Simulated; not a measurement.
# Na2WO4 (Fd-3m): H_i (bond centre, by O), q = −1, part 3 of 3

How does the lattice of Na2WO4 (Fd-3m) respond to H_i (bond centre, by O) at charge −1, and which states lie at the filling edge? The model is a cell of 56 host atoms with 1 H put in.

Plane-wave PAW DFT, PBEsol and r2SCAN; relaxation and single points of a defect supercell at fixed charge in a uniform background.

So far. Step 3 (Single point on the relaxed structure): Under PBEsol at the first k-point of a 2×2×2 shifted mesh, the highest filled state is spread over 4 of 57 atoms, and the lowest empty one, 2.22 eV above it, is spread over 3 of 57 atoms. Step 4 (Single point on the relaxed structure, r2SCAN): Under r2SCAN at one point at (¼, ¼, ¼), the highest filled state is spread over 4 of 57 atoms, and the lowest empty one, 2.65 eV above it, is spread over 3 of 57 atoms.

**5. A twin run**

Level of this step: plane-wave DFT, PBEsol; single point of a charged defect supercell on the structure relaxed with PBEsol, settings changed.

A result that moves with a numerical setting isn't converged in it, so settings are changed against the first run's last step.

File qm1.try0/input.yaml:

```yaml
crystal:
  lattice:
    - [9.1091061, 0.0, 0.0]
    - [0.0, 9.1091061, 0.0]
    - [0.0, 0.0, 9.1091061]
  atoms:
    - { symbol: Na, position: [0.11708315, 0.37182898, 0.37158198] }
    - { symbol: Na, position: [0.12188948, 0.87346345, 0.87333854] }
[... 2 atom lines left out ...]
    - { symbol: Na, position: [0.37168328, 0.11697907, 0.37155147] }
[... 3 atom lines left out ...]
    - { symbol: Na, position: [0.37175111, 0.37181572, 0.11695895] }
[... 14 atom lines left out ...]
    - { symbol: W, position: [0.55419062, 0.55419083, 0.55404496] }
    - { symbol: O, position: [0.36358409, 0.13593066, 0.63760967] }
[... 3 atom lines left out ...]
    - { symbol: O, position: [0.13594005, 0.36357376, 0.6376373] }
[... 5 atom lines left out ...]
    - { symbol: O, position: [0.63774567, 0.13600077, 0.36340318] }
[... 6 atom lines left out ...]
    - { symbol: O, position: [0.38867674, 0.62781334, 0.62766368] }
[... 4 atom lines left out ...]
    - { symbol: O, position: [0.62784157, 0.38870906, 0.62769811] }
[... 4 atom lines left out ...]
    - { symbol: O, position: [0.62783883, 0.6278376, 0.38855955] }
    - { symbol: O, position: [0.34745724, 0.34742704, 0.34737281] }
[... 3 atom lines left out ...]
    - { symbol: H, position: [0.40984946, 0.40893707, 0.40910015] }
  host:
    repeats: [1, 1, 1]
    atoms:
      - { symbol: Na, position: [0.125, 0.375, 0.375] }
      - { symbol: Na, position: [0.125, 0.875, 0.875] }
      # ... 54 more atoms of the perfect host
total_charge: -1
basis:
  ecutwfc: "400 eV"
  xc_grid: 2
  ecutrho_ratio: 9
hamiltonian:
  xc: pbesol
kpoints:
  mp_grid: { grid: [1, 1, 1], shift: [0.25, 0.25, 0.25] }
scf:
  occupations: { method: fixed }
  max_iter: 100
output:
  forces: true
  eigenvalues: true
  charged_corrections:
    epsilon: 2.87
    static_epsilon: 6.09
    defect_position: [0.442943, 0.442943, 0.442943]
```

Started as:

```console
dft run input.yaml --threads 4 --pin off --max-ram 7536MiB --backend cpu --events-out ev --progress --plain --runs-dir out
```

Numbers of over 12 decimals in the logs are rounded to 6 here.

What it wrote:

```text
[...]
Warning: basis.ecutwfc = 400 eV is below the records' recommended 420 eV, and the density's cutoff is lower with it unless basis.ecutrho_ratio is high enough to keep the records' density cutoff: compare with a run at a higher cutoff
[...]
Crystal: 57 atoms, lattice volume = 755.835 Å³
Basis set: ecut = 400 eV, 13613 PW (Γ), exchange–correlation on 180×180×180 points (8 copies of the dense FFT grid, shifted against one another)
Bands: 282, of which v1, the nominal top of the filled ones, is band 225 counted from 1 (224 counted from 0)
Symmetry: 1 space group operations
[...]
k-points: 1
[...]
SCF iter   1: F=—  HF=-123659.048443 eV  |F-HF|=—  |Δ(HF+E_count)|=         —  Δρ=1.95e-2  dr2=3.21e0  ethr=1.77e-3  ⟨swp⟩=4.0  Hψ=876  notcnv=0  defer=53
[...]
SCF iter   3: F=—  HF=-123658.268210 eV  |F-HF|=—  |Δ(HF+E_count)|=   1.36e-1  Δρ=2.89e-3  dr2=1.20e-1  ethr=1.52e-4  ⟨swp⟩=3.0  Hψ=401  notcnv=0  defer=33
automatic band count: iteration 3 solves 260 bands in place of 282: the levels show a gap, and the empty bands left out lie too high to hold charge; the band table lists the bands solved (type scf.n_extra_bands for more)
SCF iter   4: F=—  HF=-123658.228432 eV  |F-HF|=—  |Δ(HF+E_count)|=   3.98e-2  Δρ=1.14e-3  dr2=1.90e-2  ethr=2.66e-5  ⟨swp⟩=3.0  Hψ=411  notcnv=0  defer=33
[...]
SCF iter  11: F=-123658.224510 eV  HF=-123658.224510 eV  |F-HF|=2.74e-8  |Δ(HF+E_count)|=   3.22e-8  Δρ=2.98e-6  dr2=6.86e-8  ethr=2.22e-11  ⟨swp⟩=11.0  Hψ=1264  notcnv=0
SCF 1 converged in 11 iterations: F = -123658.224510 eV  dr2 = 6.86e-8
[...]
SCF converged after 11 iterations
Free energy (F): -123658.224510 eV
[...]
Internal energy: -123658.224510 eV  (E = F + TS)
E sigma→0 (E₀):  -123658.224510 eV
Fermi energy:    6.802309 eV
[...]
--- Forces (eV/Å), atoms counted from 1 ---
  atom   1  Na     0.00254231     0.00038614     0.00166047
  atom   2  Na    -0.00084990     0.00045530    -0.00120539
  [... 2 atoms left out ...]
  atom   5  Na     0.00090469     0.00285094     0.00079290
  [... 3 atoms left out ...]
  atom   9  Na     0.00036160    -0.00049140     0.00110416
  [... 14 atoms left out ...]
  atom  24  W     -0.00056917     0.00016929    -0.00048040
  atom  25  O      0.00197363     0.00081929    -0.00079894
  [... 16 atoms left out ...]
  atom  42  O      0.00515062    -0.00515044    -0.00491723
  [... 4 atoms left out ...]
  atom  47  O     -0.00495537     0.00330714    -0.00530965
  [... 4 atoms left out ...]
  atom  52  O     -0.00496630    -0.00518439     0.00328263
  atom  53  O     -0.00526617    -0.00581344    -0.00658303
  [... 3 atoms left out ...]
  atom  57  H     -0.00197519     0.00160402     0.00080545
  max |Σ_I F_I| component: 7.92e-6 eV/Å
[...]
E_corr1          = +0.781392  (monopole, q²α_M/2εL)
[...]
--- Band table (eV) ---
[...]
```

The job ended after 13 s (4 threads of Arm Neoverse V2, shared host; peak memory 1.8 GiB; 49 s of CPU time).

The change under test: basis.ecutwfc = "400 eV" (was 420) and basis.ecutrho_ratio = 9. Keys that steer the run, such as step limits, occupations and the start, can differ too, as the input shows.

The energy moves by 0.297 eV against the sound run on this structure.

**6. Outcome**

* charge: −1
* total moment: none, the run has no spin polarisation
* energy gained in the first finished relaxation of this state as set up: 25.02 eV, from the start as set up
* largest displacement from the places given at the start (PBEsol): 0.85 Å
* neighbours of H57 (PBEsol): O 0.98, W 2.29, Na 2.70, Na 2.70, Na 2.71, O 2.82, O 2.82, O 2.82 Å
* correction by place-levels, image charge and alignment (PBEsol): 0.27 eV
* highest filled state at the first k-point (PBEsol, 2×2×2 shifted mesh): spread over 4 of 57 atoms
* lowest empty state at the first k-point (PBEsol, 2×2×2 shifted mesh): 2.22 eV above it, spread over 3 of 57 atoms
* highest filled state at the first k-point (r2SCAN, one point at (¼, ¼, ¼)): spread over 4 of 57 atoms
* lowest empty state at the first k-point (r2SCAN, one point at (¼, ¼, ¼)): 2.65 eV above it, spread over 3 of 57 atoms

**Reading.** At charge −1 the cell relaxes by 25.02 eV from its start (a figure that depends in part on that start) in its first finished relaxation; after the last one (PBEsol) atoms stand up to 0.85 Å from the places given at the start; at the first k-point (PBEsol, 2×2×2 shifted mesh) the highest filled state is spread over 4 of 57 atoms and the lowest empty one lies 2.22 eV above it. place-levels (PBEsol) holds charge −1 at 0 μB, and puts (0/−1) at 4.33 eV above the valence top, with a gap of 4.98 eV. The energy fell by 25.021 eV from the randomly displaced start; against the sites as typed, W24 ends farthest off, by 0.85 Å. Against a neutral run at the same places, place-levels reads the difference in charge as narrow (1.28 Å where it is widest against the cell, wide from 1.58 Å); the carrier so read can be that of either run. Limits (PBEsol results): PBEsol makes the gap too small and tends to spread out bound carriers; spin–orbit coupling, which can matter with heavy atoms, is left out.

[Logs are printed without paths, hosts, clocks, repeated set-up lines and the standing remarks that a program may print on its own settings, such as how far it seeks lower states.]

[Hosts, paths, dates, database ids (printed as entryN), source tags and the programs' standing remarks are cut or masked in the printed files.]

[A defect's name tells the site on which it was built; relaxed atoms can leave that site.]

[For some hosts the program warned that the k-mesh of the response run may be too coarse for force constants and the static dielectric constant; such warnings are not shown here.]
